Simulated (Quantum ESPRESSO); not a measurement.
# CrTe4Au: which magnetic order is lowest, part 2 of 3

Wanted: the moments of CrTe4Au and the energy of each order that was tried.

Quantum ESPRESSO 7.5; PBE with U = 3.5 eV on Cr d (ortho-atomic projectors); plane waves with GBRV 1.5 PBE potentials, no spin-orbit coupling.

So far, absolute magnetization (μB): step 2 (run 1 (ferro +)) 4.65.

**3. Run 2 (antiferro q=(1/2,0,0) +−)**

This order needs a doubled cell of 12 atoms. The wavevector q is in fractions of the reciprocal vectors of the crystal's primitive cell, as the cells of these inputs are built from it; moments change sign between cells as cos(2π q·R).

Contents of pw.in:

```
&CONTROL
  calculation = 'scf'
  prefix = 'pwscf'
  outdir = './tmp'
  pseudo_dir = './pseudo'
  disk_io = 'nowf'
/
&SYSTEM
  ibrav = 0
  celldm(1) = 8
  nat = 12
  ntyp = 4
  ecutwfc = 40
  ecutrho = 280
  nbnd = 64
  occupations = 'smearing'
  smearing = 'fd'
  degauss = 0.00367493
  nspin = 2
  starting_magnetization(1) = 0.2143
  starting_magnetization(2) = -0.2143
  starting_magnetization(3) = 0
  starting_magnetization(4) = 0
/
&ELECTRONS
  conv_thr = 2.4d-08
  electron_maxstep = 150
  mixing_beta = 0.3
/
ATOMIC_SPECIES
Cr1    51.9961 cr_pbe_v1.5.uspp.F.UPF
Cr2    51.9961 cr_pbe_v1.5.uspp.F.UPF
Te    127.6000 te_pbe_v1.uspp.F.UPF
Au    196.9666 au_pbe_v1.uspp.F.UPF
CELL_PARAMETERS alat
   2.6493483930603    0.0000000000000    0.0000000000000
   0.0000000000000    0.9546997505579    0.0000000000000
  -0.0342224332688    0.0000000000000    1.7885509807243
ATOMIC_POSITIONS crystal
Cr1     0.0000000000    0.5000000000    0.5000000000
Cr2     0.5000000000    0.5000000000    0.5000000000
Te      0.3925723450    0.5000000000    0.1699953700
Te      0.8925723450    0.5000000000    0.1699953700
Te      0.3513426350    0.0000000000    0.6160597400
Te      0.8513426350    0.0000000000    0.6160597400
Te      0.1074276550    0.5000000000    0.8300046300
Te      0.6074276550    0.5000000000    0.8300046300
Te      0.1486573650    0.0000000000    0.3839402600
Te      0.6486573650    0.0000000000    0.3839402600
Au      0.0000000000    0.0000000000    0.0000000000
Au      0.5000000000    0.0000000000    0.0000000000
K_POINTS automatic
3 6 6 0 0 0
HUBBARD {ortho-atomic}
U Cr1-3d 3.5000
U Cr2-3d 3.5000
```

Launch:

```bash
$ OMP_NUM_THREADS=1 mpirun -n 4 pw.x -nk 4 -in pw.in > pw.out
```

The program printed:

```text
[banner, memory and clock lines left out]
Program PWSCF v.7.5 starts

     Message from routine setup:
     using ibrav=0 with symmetry is DISCOURAGED, use correct ibrav instead

     bravais-lattice index     =            0
     lattice parameter (alat)  =       8.0000  a.u.
     unit-cell volume          =    2316.2059 (a.u.)^3
     number of atoms/cell      =           12
     number of atomic types    =            4
     number of electrons       =        98.00
     number of Kohn-Sham states=           64
     kinetic-energy cutoff     =      40.0000  Ry
     charge density cutoff     =     280.0000  Ry
     scf convergence threshold =      2.4E-08
     mixing beta               =       0.3000
     number of iterations used =            8  plain     mixing
     Exchange-correlation= SLA  PW   PBE  PBE
                           (   1   4   3   4   0   0   0)
     Hubbard projectors: ortho-atomic
     Hubbard parameters of DFT+U (Dudarev formulation) in eV:
     U(Cr1-3d) =  3.5000
     U(Cr2-3d) =  3.5000

     Internal variables: lda_plus_u =T, lda_plus_u_kind = 0

     Internal variables: orbital_resolved =F, hub_pot_fix =F, apply_U = F

     celldm(1)=   8.000000  celldm(2)=   0.000000  celldm(3)=   0.000000
     celldm(4)=   0.000000  celldm(5)=   0.000000  celldm(6)=   0.000000

     crystal axes: (cart. coord. in units of alat)
               a(1) = (   2.649348   0.000000   0.000000 )
               a(2) = (   0.000000   0.954700   0.000000 )
               a(3) = (  -0.034222   0.000000   1.788551 )

     reciprocal axes: (cart. coord. in units 2 pi/alat)
               b(1) = (  0.377451 -0.000000  0.007222 )
               b(2) = (  0.000000  1.047450 -0.000000 )
               b(3) = (  0.000000  0.000000  0.559112 )

     PseudoPot. # 1 for Cr read from file:
     cr_pbe_v1.5.uspp.F.UPF
     Pseudo is Ultrasoft + core correction, Zval = 14.0

     PseudoPot. # 2 for Cr read from file:
     cr_pbe_v1.5.uspp.F.UPF
     Pseudo is Ultrasoft + core correction, Zval = 14.0

     PseudoPot. # 3 for Te read from file:
     te_pbe_v1.uspp.F.UPF
     Pseudo is Ultrasoft + core correction, Zval =  6.0

     PseudoPot. # 4 for Au read from file:
     au_pbe_v1.uspp.F.UPF
     Pseudo is Ultrasoft + core correction, Zval = 11.0

     atomic species   valence    mass     pseudopotential
     Cr1              14.00    51.99610     Cr( 1.00)
     Cr2              14.00    51.99610     Cr( 1.00)
     Te                6.00   127.60000     Te( 1.00)
     Au               11.00   196.96660     Au( 1.00)

     Starting magnetic structure
     atomic species   magnetization
     Cr1             0.214
     Cr2            -0.214
     Te              0.000
     Au              0.000

      4 Sym. Ops., with inversion, found

   Cartesian axes

     site n.     atom                  positions (alat units)
         1        Cr1    tau(   1) = (  -0.0171112   0.4773499   0.8942755  )
         2        Cr2    tau(   2) = (   1.3075630   0.4773499   0.8942755  )
         3        Te     tau(   3) = (   1.0342433   0.4773499   0.3040454  )
         4        Te     tau(   4) = (   2.3589175   0.4773499   0.3040454  )
         5        Te     tau(   5) = (   0.9097460   0.0000000   1.1018543  )
         6        Te     tau(   6) = (   2.2344202   0.0000000   1.1018543  )
         7        Te     tau(   7) = (   0.2562085   0.4773499   1.4845056  )
         8        Te     tau(   8) = (   1.5808827   0.4773499   1.4845056  )
         9        Te     tau(   9) = (   0.3807058   0.0000000   0.6866967  )
        10        Te     tau(  10) = (   1.7053800   0.0000000   0.6866967  )
        11        Au     tau(  11) = (   0.0000000   0.0000000   0.0000000  )
        12        Au     tau(  12) = (   1.3246742   0.0000000   0.0000000  )

     number of k points=    40  Fermi-Dirac smearing, width (Ry)=  0.0037
                       cart. coord. in units 2pi/alat
        k(    1) = (   0.0000000   0.0000000   0.0000000), wk =   0.0092593
        k(    2) = (   0.0000000   0.0000000   0.0931853), wk =   0.0185185
        k(    3) = (   0.0000000   0.0000000   0.1863706), wk =   0.0185185
        k(    4) = (   0.0000000   0.0000000  -0.2795559), wk =   0.0092593
        k(    5) = (   0.0000000   0.1745750   0.0000000), wk =   0.0185185
        [... 35 further k-points ...]

     Dense  grid:   183287 G-vectors     FFT dimensions: ( 120,  45,  80)

     Smooth grid:    79223 G-vectors     FFT dimensions: (  90,  32,  60)

     Generating pointlists ...
     new r_m :   0.2683 (alat units)  2.1465 (a.u.) for type    1
     new r_m :   0.2683 (alat units)  2.1465 (a.u.) for type    2
     new r_m :   0.2624 (alat units)  2.0992 (a.u.) for type    3
     new r_m :   0.2624 (alat units)  2.0992 (a.u.) for type    4

     Initial potential from superposition of free atoms

     starting charge      95.9980, renormalised to      98.0000

     negative rho (up, down):  1.640E-03 1.640E-03

     STARTING HUBBARD OCCUPATIONS:

     =================== HUBBARD OCCUPATIONS ===================
     ------------------------ ATOM    1 ------------------------
     Tr[ns(  1)] (up, down, total) =   3.40000  0.00000  3.40000
     Atomic magnetic moment for atom   1 =   3.40000
     [... lines left out ...]
     ------------------------ ATOM    2 ------------------------
     Tr[ns(  2)] (up, down, total) =   0.00000  3.40000  3.40000
     Atomic magnetic moment for atom   2 =  -3.40000
     [... lines left out ...]
     Number of occupied Hubbard levels =    6.8000

     Atomic wfc used for Hubbard projectors are orthogonalized

     Starting wfcs are   70 randomized atomic wfcs

     Self-consistent Calculation

     iteration #  1     ecut=    40.00 Ry     beta= 0.30
     Davidson diagonalization with overlap
     ethr =  1.00E-02,  avg # of iterations =  4.3

     =================== HUBBARD OCCUPATIONS ===================
     ------------------------ ATOM    1 ------------------------
     Tr[ns(  1)] (up, down, total) =   4.90216  3.30160  8.20377
     Atomic magnetic moment for atom   1 =   1.60056
     [... lines left out ...]
     ------------------------ ATOM    2 ------------------------
     Tr[ns(  2)] (up, down, total) =   3.30166  4.90215  8.20380
     Atomic magnetic moment for atom   2 =  -1.60049
     [... lines left out ...]
     Number of occupied Hubbard levels =   16.4076

     negative rho (up, down):  2.545E-04 2.544E-04

     total energy              =    -770.95935005 Ry
     estimated scf accuracy    <      49.64155714 Ry

     total magnetization       =     0.00 Bohr mag/cell
     absolute magnetization    =     4.85 Bohr mag/cell

     iteration #  2     ecut=    40.00 Ry     beta= 0.30
     Davidson diagonalization with overlap
     ethr =  1.00E-02,  avg # of iterations =  3.9

     negative rho (up, down):  6.494E-04 6.493E-04

     total energy              =    -789.88811069 Ry
     estimated scf accuracy    <      90.78443436 Ry

     total magnetization       =    -0.00 Bohr mag/cell
     absolute magnetization    =     0.37 Bohr mag/cell

     [... further iterations left out ...]

     iteration # 25     ecut=    40.00 Ry     beta= 0.30
     Davidson diagonalization with overlap
     ethr =  2.96E-10,  avg # of iterations =  3.1

     negative rho (up, down):  3.950E-03 3.951E-03

     total energy              =    -792.81106440 Ry
     estimated scf accuracy    <       0.00000008 Ry

     total magnetization       =     0.00 Bohr mag/cell
     absolute magnetization    =     9.45 Bohr mag/cell

     iteration # 26     ecut=    40.00 Ry     beta= 0.30
     Davidson diagonalization with overlap
     ethr =  8.43E-11,  avg # of iterations =  2.4

     negative rho (up, down):  3.951E-03 3.951E-03

     Magnetic moment per site  (integrated on atomic sphere of radius R)
     atom   1 (R=0.268)  charge= 12.5208  magn=  3.5444
     atom   2 (R=0.268)  charge= 12.5207  magn= -3.5441
     atom   3 (R=0.262)  charge=  3.0926  magn=  0.0681
     atom   4 (R=0.262)  charge=  3.0926  magn= -0.0681
     atom   5 (R=0.262)  charge=  3.0956  magn=  0.1504
     atom   6 (R=0.262)  charge=  3.0956  magn= -0.1505
     atom   7 (R=0.262)  charge=  3.0926  magn= -0.0681
     atom   8 (R=0.262)  charge=  3.0926  magn=  0.0681
     atom   9 (R=0.262)  charge=  3.0956  magn= -0.1505
     atom  10 (R=0.262)  charge=  3.0956  magn=  0.1504
     atom  11 (R=0.262)  charge=  8.8622  magn= -0.0023
     atom  12 (R=0.262)  charge=  8.8622  magn=  0.0023

     End of self-consistent calculation

     =================== HUBBARD OCCUPATIONS ===================
     ------------------------ ATOM    1 ------------------------
     Tr[ns(  1)] (up, down, total) =   4.17981  0.34661  4.52642
     Atomic magnetic moment for atom   1 =   3.83320
     [... lines left out ...]
     ------------------------ ATOM    2 ------------------------
     Tr[ns(  2)] (up, down, total) =   0.34672  4.17968  4.52640
     Atomic magnetic moment for atom   2 =  -3.83296
     [... lines left out ...]
     Number of occupied Hubbard levels =    9.0528

     [... lines left out ...]
     the Fermi energy is     7.4355 ev

!    total energy              =    -792.81106445 Ry
     estimated scf accuracy    <       0.00000002 Ry
     smearing contrib. (-TS)   =      -0.00123101 Ry
     internal energy E=F+TS    =    -792.80983344 Ry

     The total energy is F=E-TS. E is the sum of the following terms:
     one-electron contribution =    -329.59524676 Ry
     hartree contribution      =     214.47799628 Ry
     xc contribution           =    -285.19931880 Ry
     ewald contribution        =    -392.71683638 Ry
     Hubbard energy            =       0.22357222 Ry

     total magnetization       =     0.00 Bohr mag/cell
     absolute magnetization    =     9.45 Bohr mag/cell

     convergence has been achieved in  26 iterations
```

Elapsed: 8 min, on 4 MPI ranks of Intel Xeon 6975P-C (Granite Rapids), shared host; peak memory 2.7 GiB; 32 min of CPU time.

Spin moment in the atom's sphere by atom:

| atom | spin moment in the atom's sphere (μB) |
| --- | --- |
| Cr1 | 3.54 |
| Cr2 | -3.54 |
| Te3 | 0.07 |
| Te4 | -0.07 |
| Te5 | 0.15 |
| Te6 | -0.15 |
| Te7 | -0.07 |
| Te8 | 0.07 |
| Te9 | -0.15 |
| Te10 | 0.15 |
| Au11 | 0.00 |
| Au12 | 0.00 |

Read from the output:

| Quantity | Value |
| --- | --- |
| smearing term TS | 0.01675 eV |
| magnetization | 0 μB |
| absolute magnetization | 9.454 μB |
| final state | antiferromagnetic |

Spin density in the ac plane at fractional y = 0.000, with atoms of Te and Au within 0.2 Å of it.

Ten even steps from '_' (-4.31 × 1e-2 e/Å³) to '@' (4.30 × 1e-2 e/Å³), each cell a mean:
```
======++========++++++++++++++**++++++==++++++++++============--
==++++++========++++++++++++++++++======++++++++================
==++++++++====++++++++++++====++++========++++============++++==
++++++++++++++++++++++++++++================================++++
++++++++++++++++++++++++++++++++================================
==========++++++****++++++++++++++++++++++======----============
==++========++++****++**++****++++==++++++++====----==--==----==
==++========++++**++**%%**####**++==++++++++====--==--..--::::--
======------==++**++**##**%%%%**++++++******++==--==--::--....--
====--....::--++++++**##%%@@##++++++**%%%%##**======--::..__::==
==--..____::--====++##%%@@%%**++++**%%@@@@##**++++==::..__..--==
==--__..----======++**####**++==++**@@%%****++++++==--::::--==++
==--..--::..==----==++++++++++==++**%%**##%%++****++==========++
==--::------==----====++++++====++**##******++****++++======++++
====--======------====++++++++++++++**++++++******++++==========
============----========++++==++++++++++++++****++++++++====++==
++================================++++++++++++++++++++++++++++++
++++++++==============================++++++++++++++++++++++++++
==================++++++======++++++++++++++++++++======++++++==
--==============++++++++++====++**++++++++++++++========++++++==
================++++++++++++++++++++++++++++++++================
```
Columns run along a (11.2 Å), rows up along c (7.6 Å). Atoms in or near the plane, at fractional coordinates: Te at (0.35, 0.62), Te at (0.85, 0.62), Te at (0.15, 0.38), Te at (0.65, 0.38), Au at (0.00, 0.00), Au at (0.50, 0.00).

Valence density in the ac plane at fractional y = 0.000, with atoms of Te and Au within 0.2 Å of it. It is the smooth field of the valence electrons, not physical close to the nuclei.

Ten steps, logarithmic in the rise over the least value, from '_' (0.0 e/Å³) to '@' (4.5 e/Å³), each cell a mean:
```
@@@@##==::..__________..--**%%@@@@@@##==::..__________..--**%%@@
%%##**==::..__________..::++##%%%%##**==::..__________..::++##%%
**++==--::..________....::--==++**++==--::..________....::--==++
----::::....____..::::::::----------::::....____..::::::::------
::::............::--======--::::::::............::--======--::::
..............::--==++++++==--::..............::--==++++++==--::
..............--==++======++==::..............--==++======++==::
::..........::--==++------====--::..........::--==++------====--
::::::::::----==++++------++==--::::::::::----==++++------++==--
::::--============++======++==--::::--============++======++==--
::--==++++++++++======++====--::::--==++++++++++======++====--::
::==++==----==++====--------::::::==++==----==++====--------::::
::==++==----==++==--::::::......::==++==----==++==--::::::......
::--====----==++==::............::--====----==++==::............
::--==++==++++==--::..____......::--==++==++++==--::..____......
::::--==++++==--::..............::::--==++++==--::..............
::::----------::..........::::::::::----------::..........::::::
====--::::::....____....::----======--::::::....____....::----==
##**++--::..________....::==++####**++--::..________....::==++##
@@%%**==::..__________..--++##%%@@%%**==::..__________..--++##%%
@@@@##++::..__________..--**%%@@@@@@##++::..__________..--**%%@@
```
Columns run along a (11.2 Å), rows up along c (7.6 Å). Atoms in or near the plane, at fractional coordinates: Te at (0.35, 0.62), Te at (0.85, 0.62), Te at (0.15, 0.38), Te at (0.65, 0.38), Au at (0.00, 0.00), Au at (0.50, 0.00).

**4. Run 3, typed as antiferro q=(1/2,1/2,0) +−**

This order needs a doubled cell of 12 atoms.

pw.in: that of step 3 with these lines changed.

```diff
@@ -36,13 +36,13 @@
    2.6493483930603    0.0000000000000    0.0000000000000
-   0.0000000000000    0.9546997505579    0.0000000000000
+   1.3246741965302    0.9546997505579    0.0000000000000
   -0.0342224332688    0.0000000000000    1.7885509807243
 ATOMIC_POSITIONS crystal
-Cr1     0.0000000000    0.5000000000    0.5000000000
-Cr2     0.5000000000    0.5000000000    0.5000000000
-Te      0.3925723450    0.5000000000    0.1699953700
-Te      0.8925723450    0.5000000000    0.1699953700
+Cr1     0.7500000000    0.5000000000    0.5000000000
+Cr2     0.2500000000    0.5000000000    0.5000000000
+Te      0.1425723450    0.5000000000    0.1699953700
+Te      0.6425723450    0.5000000000    0.1699953700
 Te      0.3513426350    0.0000000000    0.6160597400
 Te      0.8513426350    0.0000000000    0.6160597400
-Te      0.1074276550    0.5000000000    0.8300046300
-Te      0.6074276550    0.5000000000    0.8300046300
+Te      0.8574276550    0.5000000000    0.8300046300
+Te      0.3574276550    0.5000000000    0.8300046300
 Te      0.1486573650    0.0000000000    0.3839402600
```

The program printed:

```text
     [... lines left out ...]
Program PWSCF v.7.5 starts
     [... lines left out ...]
     number of atoms/cell      =           12
     [... lines left out ...]
     number of electrons       =        98.00
     number of Kohn-Sham states=           64
     kinetic-energy cutoff     =      40.0000  Ry
     charge density cutoff     =     280.0000  Ry
     scf convergence threshold =      2.4E-08
     [... lines left out ...]
      4 Sym. Ops., with inversion, found ( 2 have fractional translation)
     [... lines left out ...]
     number of k points=    40  Fermi-Dirac smearing, width (Ry)=  0.0037
     [... lines left out ...]
     iteration # 24     ecut=    40.00 Ry     beta= 0.30
     [... lines left out ...]
     Magnetic moment per site  (integrated on atomic sphere of radius R)
     atom   1 (R=0.268)  charge= 12.5161  magn=  3.4864
     atom   2 (R=0.268)  charge= 12.5161  magn= -3.4864
     atom   3 (R=0.262)  charge=  3.0931  magn=  0.0772
     atom   4 (R=0.262)  charge=  3.0931  magn= -0.0772
     atom   5 (R=0.262)  charge=  3.0968  magn= -0.0000
     atom   6 (R=0.262)  charge=  3.0968  magn= -0.0000
     atom   7 (R=0.262)  charge=  3.0931  magn= -0.0772
     atom   8 (R=0.262)  charge=  3.0931  magn=  0.0772
     atom   9 (R=0.262)  charge=  3.0968  magn= -0.0000
     atom  10 (R=0.262)  charge=  3.0968  magn= -0.0000
     atom  11 (R=0.262)  charge=  8.8619  magn=  0.0000
     atom  12 (R=0.262)  charge=  8.8619  magn=  0.0000
     [... lines left out ...]
     Tr[ns(  1)] (up, down, total) =   4.15504  0.36663  4.52166
     [... lines left out ...]
     Tr[ns(  2)] (up, down, total) =   0.36665  4.15500  4.52165
     [... lines left out ...]
     the Fermi energy is     7.4138 ev
!    total energy              =    -792.79922820 Ry
     estimated scf accuracy    <       0.00000002 Ry
     smearing contrib. (-TS)   =      -0.00141735 Ry
     [... lines left out ...]
     total magnetization       =     0.00 Bohr mag/cell
     absolute magnetization    =     8.95 Bohr mag/cell
     convergence has been achieved in  24 iterations
```

Wall time 8.5 min (4 MPI ranks); peak memory 2.9 GiB.

Spin moment in the atom's sphere by atom:

| atom | spin moment in the atom's sphere (μB) |
| --- | --- |
| Cr1 | 3.49 |
| Cr2 | -3.49 |
| Te3 | 0.08 |
| Te4 | -0.08 |
| Te5 | 0.00 |
| Te6 | 0.00 |
| Te7 | -0.08 |
| Te8 | 0.08 |
| Te9 | 0.00 |
| Te10 | 0.00 |
| Au11 | 0.00 |
| Au12 | 0.00 |

Read from the output:

```
smearing term TS       : 0.01928 eV
magnetization          : 0 μB
absolute magnetization : 8.948 μB
final state            : antiferromagnetic
```

(Part 2 of 3 ends here.)

[Logs and program files are shortened in this print: banners, set-up blocks, solver, clock and traceback lines can be left out without a mark of their own.]

[Logs are printed without paths, hosts, clocks, repeated set-up lines and the standing remarks that a program may print on its own settings, such as how far it seeks lower states.]

[Hosts, paths, dates, database ids (printed as entryN), source tags and the programs' standing remarks are cut or masked in the printed files.]

[Where a cell is said to come from a database of computed structures, the database is the Materials Project.]
